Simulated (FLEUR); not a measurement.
# MnTlCl3: moments or none, part 2 of 3

Aim: find out whether MnTlCl3 carries moments when they start parallel, and what they gain.

FLEUR MaX-R8.1; PBE with U = 4.9 eV, J = 0.9 eV on Mn d; all-electron FLAPW, Dirac cores, scalar-relativistic bands.

So far. Step 2 (Order 1, typed as ferro +): After 17 cycles the largest moment stands at 4.78 μB.

### Step 3. Start 2: no spin polarisation

A spinless run shows what the cell costs with no moments; under a U that can hold a penalty on part-filled orbitals beside the lost exchange.

inp.xml reads:

```
<?xml version="1.0" encoding="UTF-8" standalone="no"?>
<fleurInput fleurInputVersion="0.39">
   <comment>
      MnTlCl3
   </comment>
   <calculationSetup>
      <cutoffs Kmax="4.08" Gmax="12.2" GmaxXC="12.2" numbands="0"/>
      <scfLoop itmax="130" minDistance="0.0001" maxIterBroyd="15" imix="Anderson" alpha="0.05" precondParam="0.0" spinf="2.0" sdNocoIR="T"/>
      <coreElectrons ctail="T" frcor="F" kcrel="0" coretail_lmax="0"/>
      <xcFunctional name="pbe" relativisticCorrections="F"/>
      <magnetism jspins="1"/>
      <soc l_soc="F" theta="0.0" phi="0.0" spav="F"/>
      <expertModes spex="0" secvar="F"/>
      <geometryOptimization l_f="F" forcealpha="1.0" forcemix="BFGS" epsdisp="0.00001" epsforce="0.00001"/>
      <ldaU l_linMix="F" mixParam="0.05" spinf="1.0"/>
   </calculationSetup>
   <cell>
      <bzIntegration valenceElectrons="49.0" mode="hist" fermiSmearingEnergy="0.00293995">
         <kPointListSelection listName="default-1"/>
         <xi:include xmlns:xi="http://www.w3.org/2001/XInclude" href="kpts.xml"> </xi:include>
      </bzIntegration>
      <xi:include xmlns:xi="http://www.w3.org/2001/XInclude" href="sym.xml"> </xi:include>
      <bulkLattice scale="1.0">
         <bravaisMatrix>
            <row-1>    9.5795376208294147     0.0000000000000000     0.0000000000000000</row-1>
            <row-2>    0.0000000000000000     9.5795376208294147     0.0000000000000000</row-2>
            <row-3>    0.0000000000000000     0.0000000000000000     9.5795376208294147</row-3>
         </bravaisMatrix>
      </bulkLattice>
   </cell>
   <atomSpecies>
      <species name="Manganese (Mn)" element="Mn" atomicNumber="25">
         <mtSphere radius="2.8" gridPoints="925" logIncrement="0.013"/>
         <atomicCutoffs lmax="10" lnonsphr="8"/>
         <electronConfig flipSpins="F">
            <coreConfig>(1s1/2) (2s1/2) (2p1/2) (2p3/2)</coreConfig>
            <valenceConfig>(3s1/2) (3p1/2) (3p3/2) (4s1/2) (3d3/2) (3d5/2)</valenceConfig>
            <stateOccupation state="(3d3/2)" spinUp="1.000000" spinDown="1.000000"/>
            <stateOccupation state="(3d5/2)" spinUp="1.500000" spinDown="1.500000"/>
         </electronConfig>
         <energyParameters s="4" p="4" d="3" f="4"/>
         <ldaU l="2" U="4.9" J="0.9" l_amf="F"/>
         <lo type="SCLO" l="0" n="3" eDeriv="0"/>
         <lo type="SCLO" l="1" n="3" eDeriv="0"/>
      </species>
      <species name="Thallium (Tl)" element="Tl" atomicNumber="81">
         <mtSphere radius="2.8" gridPoints="925" logIncrement="0.015"/>
         <atomicCutoffs lmax="10" lnonsphr="8"/>
         <electronConfig flipSpins="F">
            <coreConfig>(1s1/2) (2s1/2) (2p1/2) (2p3/2) (3s1/2) (3p1/2) (3p3/2) (4s1/2) (3d3/2) (3d5/2) (4p1/2) (4p3/2) (5s1/2) (4d3/2) (4d5/2) (4f5/2) (4f7/2) (5p1/2) (5p3/2)</coreConfig>
            <valenceConfig>(6s1/2) (5d3/2) (5d5/2) (6p1/2) (6p3/2)</valenceConfig>
            <stateOccupation state="(6p1/2)" spinUp="0.166667" spinDown="0.166667"/>
            <stateOccupation state="(6p3/2)" spinUp="0.333333" spinDown="0.333333"/>
         </electronConfig>
         <energyParameters s="6" p="6" d="6" f="5"/>
         <lo type="SCLO" l="2" n="5" eDeriv="0"/>
      </species>
      <species name="Chlorine (Cl)" element="Cl" atomicNumber="17">
         <mtSphere radius="1.84" gridPoints="609" logIncrement="0.019"/>
         <atomicCutoffs lmax="8" lnonsphr="6"/>
         <electronConfig flipSpins="F">
            <coreConfig>(1s1/2) (2s1/2) (2p1/2) (2p3/2)</coreConfig>
            <valenceConfig>(3s1/2) (3p1/2) (3p3/2)</valenceConfig>
            <stateOccupation state="(3p1/2)" spinUp="0.833333" spinDown="0.833333"/>
            <stateOccupation state="(3p3/2)" spinUp="1.666667" spinDown="1.666667"/>
         </electronConfig>
         <energyParameters s="3" p="3" d="3" f="4"/>
      </species>
   </atomSpecies>
   <atomGroups>
      <atomGroup species="Manganese (Mn)">
         <relPos label="                   1">1.000/2.000 1.000/2.000 1.000/2.000</relPos>
         <force calculate="T" relaxXYZ="TTT"/>
      </atomGroup>
      <atomGroup species="Thallium (Tl)">
         <relPos label="                   2">.0000000000 .0000000000 .0000000000</relPos>
         <force calculate="T" relaxXYZ="TTT"/>
      </atomGroup>
      <atomGroup species="Chlorine (Cl)">
         <relPos label="                   3">.0000000000 1.000/2.000 1.000/2.000</relPos>
         <relPos label="                   4">1.000/2.000 1.000/2.000 .0000000000</relPos>
         <relPos label="                   5">1.000/2.000 .0000000000 1.000/2.000</relPos>
         <force calculate="T" relaxXYZ="TTT"/>
      </atomGroup>
   </atomGroups>
   <output dos="F" band="F" slice="F">
      <bandDOS minEnergy="-.5*Htr" maxEnergy="0.5*Htr" sigma="0.015" storeEVData="T"/>
      <plotting iplot="0" polar="F">
         <plot TwoD="T" vec1="  1.0  0.0  0.0" vec2="  0.0  1.0  0.0" vec3="  0.0  0.0  1.0" zero="  0.0  0.0  0.0" file="plot"/>
      </plotting>
      <moessbauerParams electricFieldGradient="F" isomerShift="F" coreHyperfine="F" valenceHyperfine="F"/>
   </output>
</fleurInput>
```

crystal.txt reads:

```
MnTlCl3
&input film=F cartesian=F /
5.06927300000  0.00000000000  0.00000000000
0.00000000000  5.06927300000  0.00000000000
0.00000000000  0.00000000000  5.06927300000
1.8897261246
1.0 1.0 1.0

5
25 0.50000000000  0.50000000000  0.50000000000
81 0.00000000000  0.00000000000  0.00000000000
17 0.00000000000  0.50000000000  0.50000000000
17 0.50000000000  0.50000000000  0.00000000000
17 0.50000000000  0.00000000000  0.50000000000

&kpt div1=4 div2=4 div3=4 gamma=T /
```

Run with:

```console
$ OMP_NUM_THREADS=1 inpgen -f crystal.txt > inpgen.log  # inp.xml is then edited as shown
$ OMP_NUM_THREADS=1 mpirun -n 2 fleur_MPI > fleur.log
```

The log of the run:

```text
[banner, memory and clock lines left out]
Welcome to FLEUR        (www.flapw.de)
      MaX-Release 8.1          (www.max-centre.eu)

 ========== k-point set info ==========
 Selected k-point list: default-1
 k-point list type: mesh
 4 x 4 x 4
 Number of k points: 10

 ------------Calculation Setup---------------------------
 Number of PE/node        :            2
 Number of OMP-threads    :            1
 k-points in parallel     :            2
 pe's per k-point         :            1
 No of k-point loops      :            5
 Eigenvalue solver        :       lapack
 Number of basis functions:         1074
 Approximate size of matrices (H+S) per k-point:         0.017 GB
 no density matrix found ... skipping LDA+U
 Reset of history
 Iteration:     1   Distance:       9.62770816 me/bohr^3
 Iteration:     2   Distance:      17.57209362 me/bohr^3
 Iteration:     3   Distance:      16.61312806 me/bohr^3
 Iteration:     4   Distance:       5.62642928 me/bohr^3
 Iteration:     5   Distance:       4.00948401 me/bohr^3
 Iteration:     6   Distance:       3.08008167 me/bohr^3
 Iteration:     7   Distance:       1.62351374 me/bohr^3
 Iteration:     8   Distance:       1.01337946 me/bohr^3
 Iteration:     9   Distance:       0.50623796 me/bohr^3
 Iteration:    10   Distance:       0.33157689 me/bohr^3
 Iteration:    11   Distance:       0.10940453 me/bohr^3
 Iteration:    12   Distance:       0.07685779 me/bohr^3
 Iteration:    13   Distance:       0.01672009 me/bohr^3
 Iteration:    14   Distance:       0.01088932 me/bohr^3
 Iteration:    15   Distance:       0.00160274 me/bohr^3
 Iteration:    16   Distance:       0.00203360 me/bohr^3
 Iteration:    17   Distance:       0.00163135 me/bohr^3
 Iteration:    18   Distance:       0.00113445 me/bohr^3
 Iteration:    19   Distance:       0.00027449 me/bohr^3
 Iteration:    20   Distance:       0.00006963 me/bohr^3

 ********************************************************************
 Run finished successfully
 Stop message:
   all done
 ********************************************************************

--- out.xml (last complete iteration) ---
<iteration numberForCurrentRun="   20" overallNumber="   20">
         [... left out ...]
         <bandgap value="0.0280088968" units="eV"/>
         <sumValenceSingleParticleEnergies value="-20.0287430620" units="Htr"/>
         <FermiEnergy value="0.0981553347" units="Htr"/>
         <valenceDensity>
            <mtCharges spin="1">
               <mtCharge atomType="1" total="14.3849430" s="2.3368665" p="6.4302219" d="5.4860413" f="0.0924143"/>
               <mtCharge atomType="2" total="11.3134439" s="1.4444370" p="0.0880269" d="9.7751379" f="0.0048461"/>
               <mtCharge atomType="3" total="4.4805407" s="1.4334588" p="3.0378297" d="0.0082869" f="0.0008439"/>
            </mtCharges>
            <spinDependentCharge spin="1" total="49.0000000" interstitial="9.8599911" mtSpheres="39.1400089"/>
            <totalCharge value="49.0000000000"/>
         </valenceDensity>
         [... left out ...]
         <totalEnergy value="   -22832.0472748725" units="Htr">
            <sumOfEigenvalues value="   -13988.1396606497">
               <coreElectrons value="-13968.1109175876"/>
               <valenceElectrons value="-20.0287430620"/>
            </sumOfEigenvalues>
            <densityCoulombPotentialIntegral value="-39395.5581086866"/>
            <densityEffectivePotentialIntegral value="-40072.6042576025"/>
            <chargeDenXCDenIntegral value="-518.7906339116"/>
            <FockExchangeEnergyValence value="0.0000000000"/>
            <FockExchangeEnergyCore value="0.0000000000"/>
         [... left out ...]
            <dftUCorrection value="-0.3060213116"/>
            <tkbTimesEntropy value="0.0057831412"/>
            <freeEnergy value="-22832.0530580137"/>
            <extrapolationTo0K value="-22832.0501664431"/>
         </totalEnergy>
         [... left out ...]
         <ldaUDensityMatrixConvergence>
            <distance spin="1" distance="0.000001"/>
         </ldaUDensityMatrixConvergence>
         <densityConvergence units="me/bohr^3">
            <chargeDensity spin="1" distance="0.0000696268"/>
         </densityConvergence>
      </iteration>
```

Elapsed: 70 s, on 2 MPI ranks of Arm Neoverse V2, shared host; peak memory 0.2 GiB; 2.3 min of CPU time.

Numbers from this step:

| Quantity | Value |
| --- | --- |
| free energy | -621291.8146 eV |
| program's band gap on this mesh (in a metal only a level spacing) | 0.02801 eV |
| final state | non-magnetic (no spin polarisation) |

It lies 5234 meV a seeded atom over the first start.

### Step 4. A faulty input

A slip in the input shows what the program catches and what it lets pass.

inp.xml reads:

```
<?xml version="1.0" encoding="UTF-8" standalone="no"?>
<fleurInput fleurInputVersion="0.39">
   <comment>
      MnTlCl3
   </comment>
   <calculationSetup>
      <cutoffs Kmax="4.08" Gmax="12.2" GmaxXC="12.2" numbands="0"/>
      <scfLoop itmax="50" minDistance="0.00000000001" maxIterBroyd="15" imix="Anderson" alpha="0.05" precondParam="0.0" spinf="2.0" sdNocoIR="T"/>
      <coreElectrons ctail="T" frcor="F" kcrel="0" coretail_lmax="0"/>
      <xcFunctional name="pbe" relativisticCorrections="F"/>
      <magnetism jspins="2"/>
      <soc l_soc="F" theta="0.0" phi="0.0" spav="F"/>
      <expertModes spex="0" secvar="F"/>
      <geometryOptimization l_f="F" forcealpha="1.0" forcemix="BFGS" epsdisp="0.00001" epsforce="0.00001"/>
      <ldaU l_linMix="F" mixParam="0.05" spinf="1.0"/>
   </calculationSetup>
   <cell>
      <bzIntegration valenceElectrons="49.0" mode="hist" fermiSmearingEnergy="0.00293995">
         <kPointListSelection listName="default-1"/>
         <xi:include xmlns:xi="http://www.w3.org/2001/XInclude" href="kpts.xml"> </xi:include>
      </bzIntegration>
      <xi:include xmlns:xi="http://www.w3.org/2001/XInclude" href="sym.xml"> </xi:include>
      <bulkLattice scale="1.0">
         <bravaisMatrix>
            <row-1>    9.5795376208294147     0.0000000000000000     0.0000000000000000</row-1>
            <row-2>    0.0000000000000000     9.5795376208294147     0.0000000000000000</row-2>
            <row-3>    0.0000000000000000     0.0000000000000000     9.5795376208294147</row-3>
         </bravaisMatrix>
      </bulkLattice>
   </cell>
   <atomSpecies>
      <species name="Manganese 4.501" element="Mn" atomicNumber="25">
         <mtSphere radius="2.8" gridPoints="925" logIncrement="0.013"/>
         <atomicCutoffs lmax="10" lnonsphr="8"/>
         <electronConfig flipSpins="F">
            <coreConfig>(1s1/2) (2s1/2) (2p1/2) (2p3/2)</coreConfig>
            <valenceConfig>(3s1/2) (3p1/2) (3p3/2) (4s1/2) (3d3/2) (3d5/2)</valenceConfig>
            <stateOccupation state="(3d3/2)" spinUp="1.7505" spinDown="0.2495"/>
            <stateOccupation state="(3d5/2)" spinUp="3.0" spinDown="0.0"/>
         </electronConfig>
         <energyParameters s="4" p="4" d="3" f="4"/>
         <ldaU l="2" U="4.9" J="0.9" l_amf="F"/>
         <lo type="SCLO" l="0" n="3" eDeriv="0"/>
         <lo type="SCLO" l="1" n="3" eDeriv="0"/>
      </species>
      <species name="Thallium (Tl)" element="Tl" atomicNumber="81">
         <mtSphere radius="2.8" gridPoints="925" logIncrement="0.015"/>
         <atomicCutoffs lmax="10" lnonsphr="8"/>
         <electronConfig flipSpins="F">
            <coreConfig>(1s1/2) (2s1/2) (2p1/2) (2p3/2) (3s1/2) (3p1/2) (3p3/2) (4s1/2) (3d3/2) (3d5/2) (4p1/2) (4p3/2) (5s1/2) (4d3/2) (4d5/2) (4f5/2) (4f7/2) (5p1/2) (5p3/2)</coreConfig>
            <valenceConfig>(6s1/2) (5d3/2) (5d5/2) (6p1/2) (6p3/2)</valenceConfig>
            <stateOccupation state="(6p1/2)" spinUp="0.166667" spinDown="0.166667"/>
            <stateOccupation state="(6p3/2)" spinUp="0.333333" spinDown="0.333333"/>
         </electronConfig>
         <energyParameters s="6" p="6" d="6" f="5"/>
         <lo type="SCLO" l="2" n="5" eDeriv="0"/>
      </species>
      <species name="Chlorine (Cl)" element="Cl" atomicNumber="17">
         <mtSphere radius="1.84" gridPoints="609" logIncrement="0.019"/>
         <atomicCutoffs lmax="8" lnonsphr="6"/>
         <electronConfig flipSpins="F">
            <coreConfig>(1s1/2) (2s1/2) (2p1/2) (2p3/2)</coreConfig>
            <valenceConfig>(3s1/2) (3p1/2) (3p3/2)</valenceConfig>
            <stateOccupation state="(3p1/2)" spinUp="0.833333" spinDown="0.833333"/>
            <stateOccupation state="(3p3/2)" spinUp="1.666667" spinDown="1.666667"/>
         </electronConfig>
         <energyParameters s="3" p="3" d="3" f="4"/>
      </species>
   </atomSpecies>
   <atomGroups>
      <atomGroup species="Manganese 4.501">
         <relPos label="                   1">1.000/2.000 1.000/2.000 1.000/2.000</relPos>
         <force calculate="T" relaxXYZ="TTT"/>
      </atomGroup>
      <atomGroup species="Thallium (Tl)">
         <relPos label="                   2">.0000000000 .0000000000 .0000000000</relPos>
         <force calculate="T" relaxXYZ="TTT"/>
      </atomGroup>
      <atomGroup species="Chlorine (Cl)">
         <relPos label="                   3">.0000000000 1.000/2.000 1.000/2.000</relPos>
         <relPos label="                   4">1.000/2.000 1.000/2.000 .0000000000</relPos>
         <relPos label="                   5">1.000/2.000 .0000000000 1.000/2.000</relPos>
         <force calculate="T" relaxXYZ="TTT"/>
      </atomGroup>
   </atomGroups>
   <output dos="F" band="F" slice="F">
      <bandDOS minEnergy="-.5*Htr" maxEnergy="0.5*Htr" sigma="0.015" storeEVData="T"/>
      <plotting iplot="0" polar="F">
         <plot TwoD="T" vec1="  1.0  0.0  0.0" vec2="  0.0  1.0  0.0" vec3="  0.0  0.0  1.0" zero="  0.0  0.0  0.0" file="plot"/>
      </plotting>
      <moessbauerParams electricFieldGradient="F" isomerShift="F" coreHyperfine="F" valenceHyperfine="F"/>
   </output>
</fleurInput>
```

crystal.txt reads:

```
MnTlCl3
&input film=F cartesian=F /
5.06927300000  0.00000000000  0.00000000000
0.00000000000  5.06927300000  0.00000000000
0.00000000000  0.00000000000  5.06927300000
1.8897261246
1.0 1.0 1.0

5
25 0.50000000000  0.50000000000  0.50000000000 : 4.501
81 0.00000000000  0.00000000000  0.00000000000
17 0.00000000000  0.50000000000  0.50000000000
17 0.50000000000  0.50000000000  0.00000000000
17 0.50000000000  0.00000000000  0.50000000000

&kpt div1=4 div2=4 div3=4 gamma=T /
```

The log of the run:

```text
[banner, memory and clock lines left out]
Welcome to FLEUR        (www.flapw.de)
      MaX-Release 8.1          (www.max-centre.eu)

 ========== k-point set info ==========
 Selected k-point list: default-1
 k-point list type: mesh
 4 x 4 x 4
 Number of k points: 10

 [... set-up left out ...]
 no density matrix found ... skipping LDA+U
 Reset of history
 Iteration:     1   Distance:       5.64404082 me/bohr^3
 Iteration:     2   Distance:       5.31074716 me/bohr^3
 Iteration:     3   Distance:       4.84680424 me/bohr^3
 Iteration:     4   Distance:       2.53754374 me/bohr^3
 Iteration:     5   Distance:       1.26542682 me/bohr^3
 Iteration:     6   Distance:       0.88474878 me/bohr^3
 Iteration:     7   Distance:       0.26816692 me/bohr^3
 Iteration:     8   Distance:       0.21687875 me/bohr^3
[... lines left out ...]
[... 14 iterations left out ...]
[... lines left out ...]
 Iteration:    29   Distance:       0.00000001 me/bohr^3
 Iteration:    30   Distance:       0.00000001 me/bohr^3
 Iteration:    31   Distance:       0.00000001 me/bohr^3
 Iteration:    32   Distance:       0.00000001 me/bohr^3
 Iteration:    33   Distance:       0.00000001 me/bohr^3
 Iteration:    34   Distance:       0.00000001 me/bohr^3

--- out.xml (last complete iteration) ---
<iteration numberForCurrentRun="   34" overallNumber="   34">
         [... left out ...]
         <bandgap value="2.6836113044" units="eV"/>
         <sumValenceSingleParticleEnergies value="-20.4983578226" units="Htr"/>
         <FermiEnergy value="0.1018739081" units="Htr"/>
         [... left out ...]
         <magneticMomentsInMTSpheres units="muBohr">
            <globalMagMoment atomType="1" vec="0.00000   0.00000   4.77862"/>
            <globalMagMoment atomType="2" vec="0.00000   0.00000   0.00088"/>
            <globalMagMoment atomType="3" vec="0.00000   0.00000   0.03144"/>
         </magneticMomentsInMTSpheres>
         [... left out ...]
         <totalEnergy value="   -22832.2454045942" units="Htr">
            <sumOfEigenvalues value="   -13987.8991752234">
               <coreElectrons value="-13967.4008174008"/>
               <valenceElectrons value="-20.4983578226"/>
            </sumOfEigenvalues>
         [... left out ...]
            <freeEnergy value="-22832.2454045942"/>
            <extrapolationTo0K value="-22832.2454045942"/>
         </totalEnergy>
         [... left out ...]
         <ldaUDensityMatrixConvergence>
            <distance spin="1" distance="0.000000"/>
            <distance spin="2" distance="0.000000"/>
         </ldaUDensityMatrixConvergence>
         <densityConvergence units="me/bohr^3">
            <chargeDensity spin="1" distance="0.0000000028"/>
            <chargeDensity spin="2" distance="0.0000000041"/>
            <overallChargeDensity distance="0.0000000060"/>
            <spinDensity distance="0.0000000036"/>
         </densityConvergence>
      </iteration>
```

It took 4 min on 2 MPI ranks; peak memory 0.23 GiB.

The run was cut off at its time limit.

The fault in the input: a threshold that can't be met.

After 34 cycles the density distance stands at 1.0e-8 me/bohr³, above the threshold of 1e-11.

The threshold lies under the numerical noise.

### Step 5. Ranking

Free energies are divided by the number of seeded atoms.

Orders:

| start | final state | typed order kept | energy over the lowest (meV a seeded atom) | largest sphere moment (μB) | net moment (μB a primitive cell) | mesh matched | CPU time (s) |
| --- | --- | --- | --- | --- | --- | --- | --- |
| ferro + | ferromagnetic | yes | 0 | 4.779 | 5 | yes | 223.7 |
| no spin polarisation | non-magnetic | - | 5234 | 0 | 0 | yes | 139.4 |

(Part 2 of 3 ends here.)

[Logs and program files are shortened in this print: banners, set-up blocks, solver, clock and traceback lines can be left out without a mark of their own.]

[Logs are printed without paths, hosts, clocks, repeated set-up lines and the standing remarks that a program may print on its own settings, such as how far it seeks lower states.]

[Hosts, paths, dates, database ids (printed as entryN), source tags and the programs' standing remarks are cut or masked in the printed files.]

[Where a cell is said to come from a database of computed structures, the database is the Materials Project.]
